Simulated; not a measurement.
# Cu3N: what the settings do to the optical spectrum

How far do the settings move the optical read-outs of Cu3N? The cell comes from an older database entry, whose edges can differ from later determinations, mostly by under a per cent.

Program: an electronic-structure code. Level of theory: DFT, PBE, plane-wave PAW, default files, scalar-relativistic, independent-particle optical response without local fields. Results are calculated unless marked as measured.

The database entry behind the starting cell differs from later determinations by our own check (0.1 to 0.3 % short, probably kX units), so it need not match the best structure at ambient conditions.

## (1) Set-up

It takes space group Pm-3m (No. 221, cubic). Conventional cell: a = 3.807 Å, b = 3.807 Å, c = 3.807 Å, α = 90.00°, β = 90.00°, γ = 90.00°. Nearest to Cu lie 2 N at 1.90 Å. Nearest to N lie 6 Cu at 1.90 Å. Farther neighbours and most contacts between anions are not listed.

## (2) Spectrum

The spectrum is a sum over vertical transitions between filled and empty bands at the fixed density, so many empty bands are needed.

input.yaml reads:

```yaml
crystal:
  lattice:
    - [3.807, 0.0, 0.0]
    - [0.0, 3.807, 0.0]
    - [0.0, 0.0, 3.807]
  atoms:
    - { symbol: Cu, position: [0.0, 0.0, 0.5] }
    - { symbol: Cu, position: [0.0, 0.5, 0.0] }
    - { symbol: Cu, position: [0.5, 0.0, 0.0] }
    - { symbol: "N", position: [0.0, 0.0, 0.0] }
kpoints:
  mp_grid: { grid: [6, 6, 6] }
scf:
  occupations: { method: gaussian, width: 0.02 }
hamiltonian:
  xc: pbe
  pseudopotentials: { kind: paw }
output:
  optics:
    e_range: [0, 22]
    de: 0.05
    sigma: 0.2
    nscf_kmesh: { grid: [8, 8, 8] }
    bands: { spectra_wanted_up_to: 22 }
```

Launch:

```sh
$ dft run input.yaml --threads 4 --pin off --max-ram 8192MiB --backend cpu --events-out ev --progress --plain --runs-dir out
```

Numbers of over 12 decimals in the logs are rounded to 6 here.

The log of the run:

```text
[...]
Crystal: 4 atoms, lattice volume = 55.176 Å³
Basis set: ecut = 420 eV, 1045 PW (Γ)
Bands: 38, of which v1, the nominal top of the filled ones, is band 31 counted from 1 (30 counted from 0)
[...]
Space group: Pm-3m (ITA 221), of the structure as read, at distance tolerance 3.8e-5 Å
k-points: 20 of 216
[...]
preconditioner: auto → Resta (q_TF=auto, 2.782 Å⁻¹)  ε∞=11.0  [insulator: Δε(μ)=0.183 eV  Ē_g=9.728 eV  σ=0.020 eV  W_gap=1.00  n_scr=18 (ndim 8)  ℏωp=30.8 eV  f_vac=0.120  D(μ)=0.00/eV (n_scr^D=0)  ε∞_Penn≈11.0]
[...]
SCF 1 converged in 11 iterations: F = -20258.320119 eV  dr2 = 2.80e-12
[...]
SCF converged after 11 iterations
Free energy (F): -20258.320119 eV
[...]
Fermi energy:    11.364330 eV
[...]
(head of the table of spectra)
# eps_inf(xx yy zz) = 14.733969 14.733969 14.733969
# eps_inf_bands = all
# eps_inf_summed_bands(xx yy zz) = 14.613258 14.613258 14.613258
# eps_inf_completed(xx yy zz) = 14.733969 14.733969 14.733969
# k_sum = mesh_cells
# eps2_relative_error = 0.0009
# eps_inf_relative_error = 0.0037
# f_sum_n_eff(xx yy zz) = 19.756908 19.756908 19.756908 of n_electrons = 62.000000
# f_sum_n_eff_momentum_only(xx yy zz) = 13.189876 13.189876 13.189876
# n_bands = 67
# n_bands_set_by = photon_energy
# valid_up_to_ev = 34.946679
# evaluated_top_ev = 155.250000
# all_electron_strengths = true
# band_completion = completed
# lanczos_steps = 7
# wanted_up_to_ev = 22.000000
# change_inside_cells = 0.0005 (estimated)
```

Elapsed: 20 s, on 4 threads of Intel Xeon Platinum 8488C (Sapphire Rapids), shared host; peak memory 1.1 GiB; 76 s of CPU time.

Read-outs, printed or worked out from the files:

- electronic dielectric constant ε∞, mean over x, y and z (by symmetry where fewer were run): 14.73
- absorption onset, first axis (α over 10⁴ cm⁻¹, or the direct gap if that lies higher): 0.6945 eV
- main peak of Im epsilon, first axis: 1.463 eV
- centre of weight of the strongest loss peak in the window: 15.69 eV
- photocurrent from vertical transitions in a film 500 nm thick on a perfect mirror (two passes), AM1.5G, no front reflection, all carriers collected: 60.03 mA/cm²
- least direct gap on the mesh: 0.6945 eV
- bands summed: 67
- spectra valid up to: 34.95 eV
- program's estimate of the k-sum error in Im epsilon: 0.09 %
- electrons in the f-sum: 19.76

The Im ε, any direction has structure finer than the step of the table below, so its rows give means over 0.5 eV, whole bins alone (the curve runs from 0 to 22 eV). Peaks (eV: height): 1.45: 16.5, 3.25: 10.2.

Im ε, any direction against photon energy; means over each step:

```csv
photon energy (eV),"Im ε, any direction"
0.5,0.536
1.0,6.64
1.5,15.1
2.0,10.7
2.5,7.87
3.0,8.61
3.5,8.74
4.0,6.69
4.5,5.11
5.0,4.74
5.5,5.00
6.0,5.00
6.5,4.71
7.0,3.85
7.5,3.42
8.0,3.04
8.5,3.46
9.0,3.60
9.5,3.32
10.0,2.82
10.5,2.56
11.0,1.68
11.5,1.53
12.0,1.64
12.5,1.86
13.0,1.57
13.5,1.31
14.0,1.19
14.5,1.13
15.0,0.969
15.5,0.855
16.0,0.642
16.5,0.497
17.0,0.519
17.5,0.591
18.0,0.571
18.5,0.671
19.0,0.655
19.5,0.717
20.0,0.775
20.5,0.826
21.0,0.852
21.5,0.892
```

## (3) Sum at the mesh points, 8×8×8

How good is the plain sum over mesh points?

input.yaml, as its differences from that of step 2:

```diff
@@ -23,2 +23,3 @@
     nscf_kmesh: { grid: [8, 8, 8] }
+    kdotp_interpolation: "off"
     bands: { spectra_wanted_up_to: 22 }
```

The log of the run:

```text
[...]
Crystal: 4 atoms, lattice volume = 55.176 Å³
Basis set: ecut = 420 eV, 1045 PW (Γ)
Bands: 38, of which v1, the nominal top of the filled ones, is band 31 counted from 1 (30 counted from 0)
[...]
k-points: 20 of 216
[...]
SCF 1 converged in 11 iterations: F = -20258.320119 eV  dr2 = 2.80e-12
[...]
SCF converged after 11 iterations
Free energy (F): -20258.320119 eV
[...]
Fermi energy:    11.364330 eV
[...]
(head of the table of spectra)
# eps_inf(xx yy zz) = 18.560324 18.560324 18.560324
# eps_inf_bands = all
# eps_inf_summed_bands(xx yy zz) = 18.439612 18.439612 18.439612
# eps_inf_completed(xx yy zz) = 18.560324 18.560324 18.560324
# k_sum = mesh_points (output.optics.kdotp_interpolation: off)
# eps_inf_relative_error = 0.2903
# f_sum_n_eff(xx yy zz) = 19.841455 19.841455 19.841455 of n_electrons = 62.000000
# f_sum_n_eff_momentum_only(xx yy zz) = 13.220499 13.220499 13.220499
# n_bands = 67
# n_bands_set_by = photon_energy
# valid_up_to_ev = 35.461628
# evaluated_top_ev = 154.650000
# all_electron_strengths = true
# band_completion = completed
# lanczos_steps = 7
# wanted_up_to_ev = 22.000000
```

The job ended after 6.3 s (4 threads; peak memory 0.52 GiB; 20 s of CPU time).

Read-outs, printed or worked out from the files:

| Quantity | Value |
| --- | --- |
| electronic dielectric constant ε∞, mean over x, y and z (by symmetry where fewer were run) | 18.56 |
| centre of weight of the strongest loss peak in the window | 15.82 eV |
| spectra valid up to | 35.46 eV |
| electrons in the f-sum | 19.84 |

The sum runs over mesh points 0.21 Å⁻¹ apart with no interpolation, so peaks are partly noise of the mesh and static values carry its error.

The Im ε has structure finer than the step of the table below, so its rows give means over 1 eV, whole bins alone (the curve runs from 0 to 22 eV). Peaks (eV: height): base run 1.4: 16.5, 3.2: 10.2; sum at the mesh points, 8×8×8 1.3: 29.7, 2.5: 14.9, 3.6: 11.9.

The runs together. Im ε against photon energy; means over each step:

```csv
photon energy (eV),base run,"sum at the mesh points, 8×8×8"
1,7.40,14.8
2,11.1,8.66
3,8.62,8.12
4,6.64,6.91
5,4.77,5.06
6,5.03,4.96
7,3.93,3.95
8,3.15,3.23
9,3.59,3.49
10,2.90,2.93
11,1.80,1.78
12,1.67,1.66
13,1.60,1.56
14,1.21,1.24
15,0.971,0.956
16,0.654,0.673
17,0.530,0.514
18,0.596,0.622
19,0.673,0.660
20,0.775,0.783
21,0.855,0.853
```

ε∞ goes from 14.7 to 18.6, the least direct gap stays at 0.694 eV and the centre of weight of the strongest loss peak goes from 15.7 to 15.8 eV, in 31 % of the base run's time.

## (4) Norm-conserving files

Against step 2, at the same geometry, the potentials and the cutoff change.

Another family of potentials for the same physics.

This step: DFT, PBE, plane waves, norm-conserving files, scalar-relativistic, independent-particle optical response without local fields.

input.yaml, as its differences from that of step 3:

```diff
@@ -16,3 +16,3 @@
   xc: pbe
-  pseudopotentials: { kind: paw }
+  pseudopotentials: { kind: nc }
 output:
@@ -23,3 +23,2 @@
     nscf_kmesh: { grid: [8, 8, 8] }
-    kdotp_interpolation: "off"
     bands: { spectra_wanted_up_to: 22 }
```

The cutoff isn't typed and follows the default for these files.

The log of the run:

```text
[...]
Crystal: 4 atoms, lattice volume = 55.176 Å³
Basis set: ecut = 1251.723767 eV, 5497 PW (Γ)
Bands: 38, of which v1, the nominal top of the filled ones, is band 31 counted from 1 (30 counted from 0)
[...]
k-points: 20 of 216
[...]
SCF 1 converged in 9 iterations: F = -15784.224201 eV  dr2 = 9.12e-9
[...]
SCF converged after 9 iterations
Free energy (F): -15784.224201 eV
[...]
Fermi energy:    11.739369 eV
[...]
(head of the table of spectra)
# eps_inf(xx yy zz) = 14.732076 14.732076 14.732076
# eps_inf_bands = all
# eps_inf_summed_bands(xx yy zz) = 14.601364 14.601364 14.601364
# eps_inf_completed(xx yy zz) = 14.732076 14.732076 14.732076
# k_sum = mesh_cells
# eps2_relative_error = 0.0010
# eps_inf_relative_error = 0.0037
# f_sum_n_eff(xx yy zz) = 19.589585 19.589585 19.589585 of n_electrons = 62.000000
# f_sum_n_eff_momentum_only(xx yy zz) = 29.331052 29.331052 29.331052
# n_bands = 68
# n_bands_set_by = photon_energy
# valid_up_to_ev = 36.060523
# evaluated_top_ev = 155.600000
# band_completion = completed
# lanczos_steps = 13
# wanted_up_to_ev = 22.000000
# change_inside_cells = 0.0004 (estimated)
```

Wall time 34 s (4 threads); peak memory 1.5 GiB; 2.2 min of CPU time.

This step gave:

```
electronic dielectric constant ε∞, mean over x, y and z (by symmetry where fewer were run)                                                          : 14.73
absorption onset, first axis (α over 10⁴ cm⁻¹, or the direct gap if that lies higher)                                                               : 0.7026 eV
main peak of Im epsilon, first axis                                                                                                                 : 1.462 eV
centre of weight of the strongest loss peak in the window                                                                                           : 15.63 eV
photocurrent from vertical transitions in a film 500 nm thick on a perfect mirror (two passes), AM1.5G, no front reflection, all carriers collected : 59.73 mA/cm²
least direct gap on the mesh                                                                                                                        : 0.7026 eV
bands summed                                                                                                                                        : 68
spectra valid up to                                                                                                                                 : 36.06 eV
program's estimate of the k-sum error in Im epsilon                                                                                                 : 0.1 %
electrons in the f-sum                                                                                                                              : 19.59
```

The Im ε has structure finer than the step of the table below, so its rows give means over 0.5 eV, whole bins alone (the curve runs from 0 to 22 eV). Peaks (eV: height): base run 1.45: 16.5, 3.25: 10.2; norm-conserving files 1.45: 16.5, 3.25: 10.3.

The runs together. Table of Im ε by photon energy; means over each step:

```csv
photon energy (eV),base run,norm-conserving files
0.5,0.536,0.516
1.0,6.64,6.58
1.5,15.1,15.1
2.0,10.7,10.7
2.5,7.87,7.91
3.0,8.61,8.83
3.5,8.74,8.56
4.0,6.69,6.67
4.5,5.11,5.14
5.0,4.74,4.82
5.5,5.00,4.97
6.0,5.00,5.00
6.5,4.71,4.68
7.0,3.85,3.87
7.5,3.42,3.44
8.0,3.04,3.01
8.5,3.46,3.44
9.0,3.60,3.58
9.5,3.32,3.34
10.0,2.82,2.82
10.5,2.56,2.56
11.0,1.68,1.68
11.5,1.53,1.53
12.0,1.64,1.65
12.5,1.86,1.86
13.0,1.57,1.59
13.5,1.31,1.32
14.0,1.19,1.19
14.5,1.13,1.14
15.0,0.969,0.974
15.5,0.855,0.864
16.0,0.642,0.658
16.5,0.497,0.505
17.0,0.519,0.528
17.5,0.591,0.602
18.0,0.571,0.582
18.5,0.671,0.683
19.0,0.655,0.668
19.5,0.717,0.730
20.0,0.775,0.785
20.5,0.826,0.838
21.0,0.852,0.876
21.5,0.892,0.898
```

ε∞ stays at 14.7, the least direct gap goes from 0.694 to 0.703 eV, the onset goes from 0.694 to 0.703 eV and the main peak stays at 1.46 eV, at 1.7 times the base run's time.

## (5) All-electron LAPW

The same functional with all electrons and no frozen core.

This step: DFT, PBE, all-electron LAPW, scalar-relativistic, independent-particle optical response without local fields.

input.yaml, as its differences from that of step 4:

```diff
@@ -16,3 +16,3 @@
   xc: pbe
-  pseudopotentials: { kind: nc }
+  pseudopotentials: { kind: all_electron, lapw: {} }
 output:
```

The log of the run:

```text
[...]
Crystal: 4 atoms, lattice volume = 55.176 Å³
Basis set: ecut = 515.143386 eV, 1419 PW (Γ), exchange–correlation at level 2
Bands: 39, of which v1, the nominal top of the filled ones, is band 32 counted from 1 (31 counted from 0)
[...]
k-points: 20 of 216
[...]
SCF 1 converged in 14 iterations: F = -136591.812118 eV  dr2 = 1.62e-12
[...]
SCF converged after 14 iterations
Free energy (F): -136591.812118 eV
[...]
Fermi energy:    11.285996 eV
[...]
(head of the table of spectra)
# eps_inf(xx yy zz) = 18.708484 18.708484 18.708484
# eps_inf_bands = summed_not_served
# eps_inf_summed_bands(xx yy zz) = 18.708484 18.708484 18.708484
# eps_inf_relative_error = 0.2963
# f_sum_n_eff(xx yy zz) = 22.420277 22.420277 22.420277 of n_electrons = 64.000000
# n_bands = 82
# n_bands_set_by = photon_energy
# valid_up_to_ev = 44.622213
# evaluated_top_ev = 428.100000
```

The job ended after 22 s (4 threads; peak memory 0.88 GiB).

Read-outs, printed or worked out from the files:

* electronic dielectric constant ε∞, mean over x, y and z (by symmetry where fewer were run): 18.71
* centre of weight of the strongest loss peak in the window: 16.11 eV
* least direct gap on the mesh: 0.6855 eV
* bands summed: 82
* spectra valid up to: 44.62 eV
* electrons in the f-sum: 22.42

The sum runs over mesh points 0.21 Å⁻¹ apart with no interpolation, so peaks are partly noise of the mesh and static values carry its error.

The Im ε has structure finer than the step of the table below, so its rows give means over 0.5 eV, whole bins alone (the curve runs from 0 to 22 eV). Peaks (eV: height): base run 1.45: 16.5, 3.25: 10.2; all-electron LAPW 1.25: 30.1, 2.50: 14.9, 3.60: 11.9.

The runs together. Im ε against photon energy; means over each step:

```csv
photon energy (eV),base run,all-electron LAPW
0.5,0.536,3.43
1.0,6.64,14.6
1.5,15.1,16.9
2.0,10.7,6.47
2.5,7.87,12.1
3.0,8.61,5.07
3.5,8.74,10.9
4.0,6.69,6.06
4.5,5.11,4.68
5.0,4.74,5.17
5.5,5.00,4.69
6.0,5.00,5.19
6.5,4.71,4.49
7.0,3.85,4.18
7.5,3.42,3.14
8.0,3.04,3.10
8.5,3.46,3.42
9.0,3.60,3.73
9.5,3.32,3.25
10.0,2.82,2.80
10.5,2.56,2.61
11.0,1.68,1.67
11.5,1.53,1.45
12.0,1.64,1.63
12.5,1.86,1.96
13.0,1.57,1.53
13.5,1.31,1.34
14.0,1.19,1.19
14.5,1.13,1.08
15.0,0.969,0.974
15.5,0.855,0.884
16.0,0.642,0.668
16.5,0.497,0.488
17.0,0.519,0.475
17.5,0.591,0.587
18.0,0.571,0.624
18.5,0.671,0.648
19.0,0.655,0.640
19.5,0.717,0.691
20.0,0.775,0.748
20.5,0.826,0.934
21.0,0.852,0.829
21.5,0.892,0.843
```

ε∞ goes from 14.7 to 18.7, the least direct gap goes from 0.694 to 0.685 eV and the centre of weight of the strongest loss peak goes from 15.7 to 16.1 eV, at about the same cost. This run lacks the estimate for the higher bands; the summed bands alone gave 14.6 in the other. Part of this change is the error of a sum at mesh points without interpolation, not the method.

## (6) The ladder

Times are for 4 threads of Intel Xeon Platinum 8488C (Sapphire Rapids), shared host. Results by setting:

```csv
no.,run,"electronic dielectric constant ε∞, mean over x, y and z (by symmetry where fewer were run)",centre of weight of the strongest loss peak in the window (eV),least direct gap on the mesh (eV),time,memory (GiB)
1,spectrum,14.73,15.69,0.6945,20 s,1.1
2,"sum at the mesh points, 8×8×8 (k not converged)",18.56,15.82,0.6945,6.3 s,0.52
3,norm-conserving files,14.73,15.63,0.7026,34 s,1.5
4,all-electron LAPW (k not converged),18.71,16.11,0.6855,22 s,0.88
```

## (7) Results

```
electronic dielectric constant ε∞, mean over x, y and z (by symmetry where fewer were run) (independent particles)                                  : 14.7
absorption onset, first axis (α over 10⁴ cm⁻¹, or the direct gap if that lies higher)                                                               : 0.694 eV
main peak of Im epsilon, first axis                                                                                                                 : 1.46 eV
centre of weight of the strongest loss peak in the window, first axis                                                                               : 15.7 eV
photocurrent from vertical transitions in a film 500 nm thick on a perfect mirror (two passes), AM1.5G, no front reflection, all carriers collected : 60.0 mA/cm²
```

In words: ε∞ moves most in “all-electron LAPW, against the summed bands alone” (+28 %, partly through the sum over k) and “sum at the mesh points, 8×8×8” (+26 %). It changes by under 1 % in “norm-conserving files”. Absorption passes 10⁴ cm⁻¹ from the direct gap on, 0.69 eV, in the infrared, so it absorbs across the visible. Across the runs of step 6 the electronic dielectric constant ε∞, mean over x, y and z (by symmetry where fewer were run) runs from 14.7 (norm-conserving files) to 18.7 (all-electron LAPW (k not converged)), while the wall time spans a factor of 5.4. Excitons and phonon-assisted transitions are missing, and so are local fields; PBE gaps are as a rule too small, which pulls the onset down and ε∞ up. In the base run ε includes the program's bounded estimate of what the bands above those summed add.

[Logs are printed without paths, hosts, clocks, repeated set-up lines and the standing remarks that a program may print on its own settings, such as how far it seeks lower states.]

[Hosts, paths, dates, database ids (printed as entryN), source tags and the programs' standing remarks are cut or masked in the printed files.]
